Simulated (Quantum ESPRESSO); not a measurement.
# GaAs: band edges against volume

How do the gap and the masses of GaAs follow its volume? The cell was relaxed beforehand at this level; its volume lies 0.1 % over that of the starting entry.

Method: DFT PBEsol, scalar-relativistic, plane waves, GBRV ultrasoft pseudopotentials, in Quantum ESPRESSO 7.5.

## (1) The structure

The structure is cubic, space group F-43m (No. 216). The conventional cell has a = 5.656 Å, b = 5.656 Å, c = 5.656 Å, α = 90.00°, β = 90.00°, γ = 90.00°. Nearest to Ga lie 4 As at 2.45 Å. Nearest to As lie 4 Ga at 2.45 Å. Farther neighbours are not listed.

Structure file:

```cif
data_structure
_symmetry_space_group_name_H-M 'P 1'
_symmetry_Int_Tables_number 1
_cell_length_a 3.9991
_cell_length_b 3.9991
_cell_length_c 3.9991
_cell_angle_alpha 60.000
_cell_angle_beta 60.000
_cell_angle_gamma 60.000
_cell_volume 45.22
loop_
_atom_site_label
_atom_site_type_symbol
_atom_site_fract_x
_atom_site_fract_y
_atom_site_fract_z
_atom_site_occupancy
Ga1 Ga 0.00000 0.00000 0.00000 1
As2 As 0.75000 0.75000 0.75000 1
```

## (2) Ground state

The ground state of the cell from which the strained cells are made.

Input file scf.in:

```
&control
   calculation = 'scf'
   prefix = 'x'
   outdir = './tmp'
   pseudo_dir = './pseudo'
   tprnfor = .true.
   tstress = .true.
/
&system
   ibrav = 0
   nat = 2
   ntyp = 2
   ecutwfc = 45.0
   ecutrho = 270.0
   occupations = 'fixed'
   nbnd = 14
/
&electrons
   conv_thr = 1.0d-12
   mixing_beta = 0.7
   electron_maxstep = 100
/
ATOMIC_SPECIES
 Ga     69.7230  Ga.upf
 As     74.9216  As.upf
CELL_PARAMETERS angstrom
     0.000000000    2.827778024    2.827778024
     2.827778024    0.000000000    2.827778024
     2.827778024    2.827778024    0.000000000
ATOMIC_POSITIONS crystal
 Ga     0.000000000   0.000000000   0.000000000
 As     0.750000000   0.750000000   0.750000000
K_POINTS automatic
 8 8 8 0 0 0
```

Run with:

```sh
> OMP_NUM_THREADS=1 mpirun -n 4 pw.x -nk 4 -in scf.in > scf.out
```

The program printed:

```text
Program PWSCF v.7.5

     This program is part of the open-source Quantum ESPRESSO suite
     for quantum simulation of materials; please cite
         "P. Giannozzi et al., J. Phys.:Condens. Matter 21 395502 (2009);
         "P. Giannozzi et al., J. Phys.:Condens. Matter 29 465901 (2017);
         "P. Giannozzi et al., J. Chem. Phys. 152 154105 (2020);
     in publications or presentations arising from this work. More details at

     Message from routine setup:
[...]
Total force =     0.000000     Total SCF correction =     0.000000

     Computing stress (Cartesian axis) and pressure

          total   stress  (Ry/bohr**3)                   (kbar)     P=        0.01
[...]
-0.00000000   0.00000006  -0.00000000           -0.00        0.01       -0.00
  -0.00000000  -0.00000000   0.00000006           -0.00       -0.00        0.01

     Writing all to output data dir ./tmp/x.save/ :
     XML data file, charge density, pseudopotentials, collected wavefunctions

   JOB DONE.
[key lines of the parts left out:]
!    total energy              =    -455.02105003 Ry
convergence has been achieved in  16 iterations
```

Run time: 13 s. Hardware: 4 MPI ranks of Intel Xeon at 2.70GHz, shared host; peak memory 0.08 GiB.

This step gave:

```
free energy                  : -6190.8768 eV
energy per atom              : -3095.4384 eV
volume per atom              : 22.61 Å³
pressure                     : 0.001 GPa
gap on the ground-state mesh : 0.4428 eV
```

At this level the gap is 0.44 eV on the k-mesh of the self-consistent run, which can miss the band edges.

## (3) Cell, V/V0 = 1

The unstrained member of the series.

Changes to scf.in since step 2:

```diff
@@ -14,7 +14,8 @@
    ecutrho = 270.0
-   occupations = 'fixed'
-   nbnd = 14
+   occupations = 'smearing'
+   smearing = 'gaussian'
+   degauss = 0.001
 /
 &electrons
-   conv_thr = 1.0d-12
+   conv_thr = 1.0d-10
    mixing_beta = 0.7
```

The program printed:

```text
[banner, memory and clock lines left out]
Program PWSCF v.7.5

     Message from routine setup:
     using ibrav=0 with symmetry is DISCOURAGED, use correct ibrav instead

     G-vector sticks info

     bravais-lattice index     =            0
     lattice parameter (alat)  =       7.5572  a.u.
     unit-cell volume          =     305.1845 (a.u.)^3
     number of atoms/cell      =            2
     number of atomic types    =            2
[...]
Total force =     0.000000     Total SCF correction =     0.000000

     Computing stress (Cartesian axis) and pressure

          total   stress  (Ry/bohr**3)                   (kbar)     P=        0.16
   0.00000108  -0.00000000  -0.00000000            0.16       -0.00       -0.00
  -0.00000000   0.00000108  -0.00000000           -0.00        0.16       -0.00
  -0.00000000  -0.00000000   0.00000108           -0.00       -0.00        0.16

     XML data file, charge density, pseudopotentials, collected wavefunctions
[key lines of the parts left out:]
!    total energy              =    -455.02105003 Ry
the Fermi energy is     7.2237 ev
convergence has been achieved in  12 iterations
```

The job ended after 12 s (4 MPI ranks; peak memory 0.08 GiB; 48 s of CPU time).

The pressure is 0.02 GPa.

The run ends at a pressure of 0.02 GPa.

## (4) Band edges, V/V0 = 1

Central differences along 13 directions give the curvature at each extremum. Two step lengths are used, which the caption names.

Input file bands.in:

```
&control
  verbosity = 'high'
   calculation = 'bands'
   prefix = 'x'
   outdir = './tmp'
   pseudo_dir = './pseudo'
/
&system
  nbnd = 20
   ibrav = 0
   nat = 2
   ntyp = 2
   ecutwfc = 45.0
   ecutrho = 270.0
   occupations = 'smearing'
   smearing = 'gaussian'
   degauss = 0.001
/
&electrons
  diago_full_acc = .true.
  diago_thr_init = 1.0d-9
   conv_thr = 1.0d-10
   mixing_beta = 0.7
   electron_maxstep = 100
/
ATOMIC_SPECIES
 Ga     69.7230  Ga.upf
 As     74.9216  As.upf
CELL_PARAMETERS angstrom
     0.000000000    2.827778024    2.827778024
     2.827778024    0.000000000    2.827778024
     2.827778024    2.827778024    0.000000000
ATOMIC_POSITIONS crystal
 Ga     0.000000000   0.000000000   0.000000000
 As     0.750000000   0.750000000   0.750000000
K_POINTS crystal
 212
   0.000000000  0.000000000  0.000000000 1
   0.000000000  0.003600439  0.003600439 1
   0.003600439  0.000000000  0.003600439 1
   0.003600439  0.003600439  0.000000000 1
   0.002545895  0.002545895  0.005091789 1
  -0.002545895  0.002545895  0.000000000 1
   0.002545895  0.005091789  0.002545895 1
  -0.002545895  0.000000000  0.002545895 1
      [... 204 more points cut here ...]
```

Run with:

```sh
> OMP_NUM_THREADS=1 mpirun -n 4 pw.x -nk 4 -in bands.in > bands.out
```

The program printed:

```text
[banner, memory and clock lines left out]
Program PWSCF v.7.5

     Atomic positions and unit cell read from directory:
     ./tmp/x.save/

     Message from routine setup:
     using ibrav=0 with symmetry is DISCOURAGED, use correct ibrav instead

     G-vector sticks info

     bravais-lattice index     =            0
     lattice parameter (alat)  =       7.5572  a.u.
     unit-cell volume          =     305.1845 (a.u.)^3
     number of atoms/cell      =            2
     number of atomic types    =            2
     number of electrons       =        24.00
[...]
14.5786  17.2717  17.2769  18.6274

          k =-0.0000 0.0051 0.0000 (  1471 PWs)   bands (ev):

[...]
14.5786  17.2717  17.2769  18.6274

          k =-0.0000-0.0000 0.0051 (  1471 PWs)   bands (ev):

[...]
14.5786  17.2717  17.2769  18.6274

     [... levels at further points cut ...]
          k = 0.0110-0.0110-0.0110 (  1471 PWs)   bands (ev):

   -86.9806 -86.9806 -86.9806  -7.5943  -7.5940  -7.5940  -7.5136  -7.5136
    -5.6029   7.0276   7.1406   7.1406   7.6930  10.8465  10.8501  10.8501
    14.5957  17.2438  17.2438  18.6072

     XML data file, pseudopotentials, collected wavefunctions
```

Elapsed: 42 s, on 4 MPI ranks; peak memory 0.08 GiB; 2.8 min of CPU time.

Principal masses from central differences at 0.008 and 0.03 1/Å; none where several bands meet, where no mass tensor could be fitted or where the gap at the point is too small for a parabola; 0.04 and 0.08 1/Å away from Γ, extrapolated to zero step, since the plane-wave count jumps with k. Band extrema:

| band | point | k1 | k2 | k3 | valleys in the zone | degeneracy | E - E_VBM (eV) | direct gap there (eV) | m1 (m_e) | m2 (m_e) | m3 (m_e) | DOS mass of one valley (m_e) | conductivity mass (m_e) | non-parabolicity (1/eV) |
| --- | --- | --- | --- | --- | --- | --- | --- | --- | --- | --- | --- | --- | --- | --- |
| conduction | Γ | 0 | 0 | 0 | 1 | 1 | 0.4428 | 0.4428 | 0.0262 | 0.0262 | 0.0262 | 0.0262 | 0.0262 | 2.2 |
| conduction | L | 0 | 0 | 0.5 | 4 | 1 | 0.924 | 2.069 | 0.0991 | 0.0991 | 1.67 | 0.254 | 0.144 | 0.35 |
| conduction | Γ-X 0.86 | 0 | 0.4314 | 0.4314 | 6 | 1 | 1.31 | 3.923 | 0.214 | 0.214 | 1.12 | 0.371 | 0.293 | - |
| valence | Γ | 0 | 0 | 0 | 1 | 3 | 0 | 0.4428 | - | - | - | - | - | - |

The gap is 0.443 eV. Spin–orbit coupling, left out, would remix the top valence bands.

## (5) Cell, V/V0 = 0.98

The volume is imposed; shape and ions relax where symmetry leaves them free.

The cell differs from the one that the last finished run ended in (a 3.999 → 3.972 Å, b 3.999 → 3.972 Å, c 3.999 → 3.972 Å).

Changes to scf.in since step 3:

```diff
@@ -27,5 +27,5 @@
 CELL_PARAMETERS angstrom
-     0.000000000    2.827778024    2.827778024
-     2.827778024    0.000000000    2.827778024
-     2.827778024    2.827778024    0.000000000
+     0.000000000    2.808799076    2.808799076
+     2.808799076    0.000000000    2.808799076
+     2.808799076    2.808799076    0.000000000
 ATOMIC_POSITIONS crystal
```

Run with:

```sh
> OMP_NUM_THREADS=1 mpirun -n 4 pw.x -nk 4 -in scf.in > scf.out
```

The program printed:

```text
[banner, memory and clock lines left out]
Program PWSCF v.7.5

     Message from routine setup:
     using ibrav=0 with symmetry is DISCOURAGED, use correct ibrav instead

     G-vector sticks info

     bravais-lattice index     =            0
     lattice parameter (alat)  =       7.5064  a.u.
     unit-cell volume          =     299.0809 (a.u.)^3
     number of atoms/cell      =            2
     number of atomic types    =            2
[...]
Total force =     0.000000     Total SCF correction =     0.000000

     Computing stress (Cartesian axis) and pressure

          total   stress  (Ry/bohr**3)                   (kbar)     P=       15.24
   0.00010358  -0.00000000   0.00000000           15.24       -0.00        0.00
  -0.00000000   0.00010358   0.00000000           -0.00       15.24        0.00
   0.00000000   0.00000000   0.00010358            0.00        0.00       15.24

     XML data file, charge density, pseudopotentials, collected wavefunctions
[key lines of the parts left out:]
!    total energy              =    -455.02056383 Ry
the Fermi energy is     7.6281 ev
convergence has been achieved in  12 iterations
```

Run time: 12 s. Hardware: 4 MPI ranks; peak memory 0.15 GiB.

The pressure is 1.52 GPa.

The run ends at a pressure of 1.52 GPa.

## (6) Band edges, V/V0 = 0.98

Input file bands.in:

```
&control
  verbosity = 'high'
   calculation = 'bands'
   prefix = 'x'
   outdir = './tmp'
   pseudo_dir = './pseudo'
/
&system
  nbnd = 20
   ibrav = 0
   nat = 2
   ntyp = 2
   ecutwfc = 45.0
   ecutrho = 270.0
   occupations = 'smearing'
   smearing = 'gaussian'
   degauss = 0.001
/
&electrons
  diago_full_acc = .true.
  diago_thr_init = 1.0d-9
   conv_thr = 1.0d-10
   mixing_beta = 0.7
   electron_maxstep = 100
/
ATOMIC_SPECIES
 Ga     69.7230  Ga.upf
 As     74.9216  As.upf
CELL_PARAMETERS angstrom
     0.000000000    2.808799076    2.808799076
     2.808799076    0.000000000    2.808799076
     2.808799076    2.808799076    0.000000000
ATOMIC_POSITIONS crystal
 Ga     0.000000000   0.000000000   0.000000000
 As     0.750000000   0.750000000   0.750000000
K_POINTS crystal
 159
   0.000000000  0.000000000  0.000000000 1
   0.000000000  0.003576274  0.003576274 1
   0.003576274  0.000000000  0.003576274 1
   0.003576274  0.003576274  0.000000000 1
   0.002528808  0.002528808  0.005057615 1
  -0.002528808  0.002528808  0.000000000 1
   0.002528808  0.005057615  0.002528808 1
  -0.002528808  0.000000000  0.002528808 1
      [... 151 more points cut here ...]
```

Run with:

```sh
> OMP_NUM_THREADS=1 mpirun -n 4 pw.x -nk 4 -in bands.in > bands.out
```

The program printed:

```text
[banner, memory and clock lines left out]
Program PWSCF v.7.5

     Atomic positions and unit cell read from directory:
     ./tmp/x.save/

     Message from routine setup:
     using ibrav=0 with symmetry is DISCOURAGED, use correct ibrav instead

     G-vector sticks info

     bravais-lattice index     =            0
     lattice parameter (alat)  =       7.5064  a.u.
     unit-cell volume          =     299.0809 (a.u.)^3
     number of atoms/cell      =            2
     number of atomic types    =            2
     number of electrons       =        24.00
[...]
14.9045  17.5828  17.5881  18.9373

          k =-0.0000 0.0051 0.0000 (  1471 PWs)   bands (ev):

[...]
14.9045  17.5828  17.5881  18.9373

          k =-0.0000-0.0000 0.0051 (  1471 PWs)   bands (ev):

[...]
14.9045  17.5828  17.5881  18.9373

     [... levels at further points cut ...]
          k = 0.0110-0.0110-0.0110 (  1468 PWs)   bands (ev):

   -86.7496 -86.7496 -86.7496  -7.3717  -7.3714  -7.3714  -7.2858  -7.2858
    -5.4913   7.3050   7.3998   7.3998   8.0854  11.1108  11.1142  11.1142
    14.9215  17.5543  17.5543  18.9172

     XML data file, pseudopotentials, collected wavefunctions
```

Wall time 31 s (4 MPI ranks); peak memory 0.15 GiB.

Principal masses from central differences at 0.008 and 0.03 1/Å; none where several bands meet, where no mass tensor could be fitted or where the gap at the point is too small for a parabola; 0.04 and 0.08 1/Å away from Γ, extrapolated to zero step, since the plane-wave count jumps with k. Band extrema:

| band | point | k1 | k2 | k3 | valleys in the zone | degeneracy | E - E_VBM (eV) | direct gap there (eV) | m1 (m_e) | m2 (m_e) | m3 (m_e) | DOS mass of one valley (m_e) | conductivity mass (m_e) | non-parabolicity (1/eV) |
| --- | --- | --- | --- | --- | --- | --- | --- | --- | --- | --- | --- | --- | --- | --- |
| conduction | Γ | 0 | 0 | 0 | 1 | 1 | 0.5943 | 0.5943 | 0.0341 | 0.0341 | 0.0341 | 0.0341 | 0.0341 | 1.7 |
| conduction | L | 0 | 0.5 | 0 | 4 | 1 | 0.9801 | 2.156 | 0.1 | 0.1 | 1.68 | 0.257 | 0.146 | 0.34 |
| valence | Γ | 0 | 0 | 0 | 1 | 3 | 0 | 0.5943 | - | - | - | - | - | - |

The gap is 0.594 eV, +152 meV against the first member of the series.

## (7) Cell, V/V0 = 1.02

The cell differs from the one that the last finished run ended in (a 3.972 → 4.026 Å, b 3.972 → 4.026 Å, c 3.972 → 4.026 Å).

Changes to scf.in since step 5:

```diff
@@ -27,5 +27,5 @@
 CELL_PARAMETERS angstrom
-     0.000000000    2.808799076    2.808799076
-     2.808799076    0.000000000    2.808799076
-     2.808799076    2.808799076    0.000000000
+     0.000000000    2.846505577    2.846505577
+     2.846505577    0.000000000    2.846505577
+     2.846505577    2.846505577    0.000000000
 ATOMIC_POSITIONS crystal
```

Run with:

```sh
> OMP_NUM_THREADS=1 mpirun -n 4 pw.x -nk 4 -in scf.in > scf.out
```

The program printed:

```text
[banner, memory and clock lines left out]
Program PWSCF v.7.5

     Message from routine setup:
     using ibrav=0 with symmetry is DISCOURAGED, use correct ibrav instead

     G-vector sticks info

     bravais-lattice index     =            0
     lattice parameter (alat)  =       7.6072  a.u.
     unit-cell volume          =     311.2882 (a.u.)^3
     number of atoms/cell      =            2
     number of atomic types    =            2
[...]
Total force =     0.000000     Total SCF correction =     0.000000

     Computing stress (Cartesian axis) and pressure

          total   stress  (Ry/bohr**3)                   (kbar)     P=      -13.27
  -0.00009021  -0.00000000   0.00000000          -13.27       -0.00        0.00
  -0.00000000  -0.00009021   0.00000000           -0.00      -13.27        0.00
   0.00000000   0.00000000  -0.00009021            0.00        0.00      -13.27

     XML data file, charge density, pseudopotentials, collected wavefunctions
[key lines of the parts left out:]
!    total energy              =    -455.02093926 Ry
the Fermi energy is     7.0380 ev
convergence has been achieved in  12 iterations
```

Elapsed: 13 s, on 4 MPI ranks; peak memory 0.16 GiB.

The pressure is -1.33 GPa.

The run ends at a pressure of -1.33 GPa.

## (8) Band edges, V/V0 = 1.02

Input file bands.in:

```
&control
  verbosity = 'high'
   calculation = 'bands'
   prefix = 'x'
   outdir = './tmp'
   pseudo_dir = './pseudo'
/
&system
  nbnd = 20
   ibrav = 0
   nat = 2
   ntyp = 2
   ecutwfc = 45.0
   ecutrho = 270.0
   occupations = 'smearing'
   smearing = 'gaussian'
   degauss = 0.001
/
&electrons
  diago_full_acc = .true.
  diago_thr_init = 1.0d-9
   conv_thr = 1.0d-10
   mixing_beta = 0.7
   electron_maxstep = 100
/
ATOMIC_SPECIES
 Ga     69.7230  Ga.upf
 As     74.9216  As.upf
CELL_PARAMETERS angstrom
     0.000000000    2.846505577    2.846505577
     2.846505577    0.000000000    2.846505577
     2.846505577    2.846505577    0.000000000
ATOMIC_POSITIONS crystal
 Ga     0.000000000   0.000000000   0.000000000
 As     0.750000000   0.750000000   0.750000000
K_POINTS crystal
 159
   0.000000000  0.000000000  0.000000000 1
   0.000000000  0.003624283  0.003624283 1
   0.003624283  0.000000000  0.003624283 1
   0.003624283  0.003624283  0.000000000 1
   0.002562755  0.002562755  0.005125511 1
  -0.002562755  0.002562755  0.000000000 1
   0.002562755  0.005125511  0.002562755 1
  -0.002562755  0.000000000  0.002562755 1
      [... 151 more points cut here ...]
```

Run with:

```sh
> OMP_NUM_THREADS=1 mpirun -n 4 pw.x -nk 4 -in bands.in > bands.out
```

The program printed:

```text
[banner, memory and clock lines left out]
Program PWSCF v.7.5

     Atomic positions and unit cell read from directory:
     ./tmp/x.save/

     Message from routine setup:
     using ibrav=0 with symmetry is DISCOURAGED, use correct ibrav instead

     G-vector sticks info

     bravais-lattice index     =            0
     lattice parameter (alat)  =       7.6072  a.u.
     unit-cell volume          =     311.2882 (a.u.)^3
     number of atoms/cell      =            2
     number of atomic types    =            2
     number of electrons       =        24.00
[...]
14.2654  16.9721  16.9773  18.3284

          k =-0.0000 0.0051 0.0000 (  1603 PWs)   bands (ev):

[...]
14.2654  16.9721  16.9773  18.3284

          k =-0.0000-0.0000 0.0051 (  1603 PWs)   bands (ev):

[...]
14.2654  16.9721  16.9773  18.3284

     [... levels at further points cut ...]
          k = 0.0111-0.0111-0.0111 (  1606 PWs)   bands (ev):

   -87.2055 -87.2053 -87.2053  -7.8097  -7.8094  -7.8094  -7.7338  -7.7338
    -5.7108   6.7530   6.8919   6.8919   7.3239  10.5920  10.5958  10.5958
    14.2824  16.9447  16.9447  18.3083

     XML data file, pseudopotentials, collected wavefunctions
```

Wall time 34 s (4 MPI ranks); peak memory 0.16 GiB; 2.2 min of CPU time.

Principal masses from central differences at 0.008 and 0.03 1/Å; none where several bands meet, where no mass tensor could be fitted or where the gap at the point is too small for a parabola; 0.04 and 0.08 1/Å away from Γ, extrapolated to zero step, since the plane-wave count jumps with k. Band extrema:

| band | point | k1 | k2 | k3 | valleys in the zone | degeneracy | E - E_VBM (eV) | direct gap there (eV) | m1 (m_e) | m2 (m_e) | m3 (m_e) | DOS mass of one valley (m_e) | conductivity mass (m_e) | non-parabolicity (1/eV) |
| --- | --- | --- | --- | --- | --- | --- | --- | --- | --- | --- | --- | --- | --- | --- |
| conduction | Γ | 0 | 0 | 0 | 1 | 1 | 0.2964 | 0.2964 | 0.0183 | 0.0183 | 0.0183 | 0.0183 | 0.0183 | 3.1 |
| conduction | L | 0 | 0.5 | 0 | 4 | 1 | 0.8701 | 1.985 | 0.0978 | 0.0978 | 1.66 | 0.252 | 0.142 | 0.37 |
| valence | Γ | 0 | 0 | 0 | 1 | 3 | 0 | 0.2964 | - | - | - | - | - | - |

The gap is 0.296 eV, -146 meV against the first member of the series.

[end of part 1 of 3]

[Launcher and loader lines and one remark on files are left out of these logs.]

[Logs are printed without paths, hosts, clocks, repeated set-up lines and the standing remarks that a program may print on its own settings, such as how far it seeks lower states.]

[Hosts, paths, dates, database ids (printed as entryN), source tags and the programs' standing remarks are cut or masked in the printed files.]
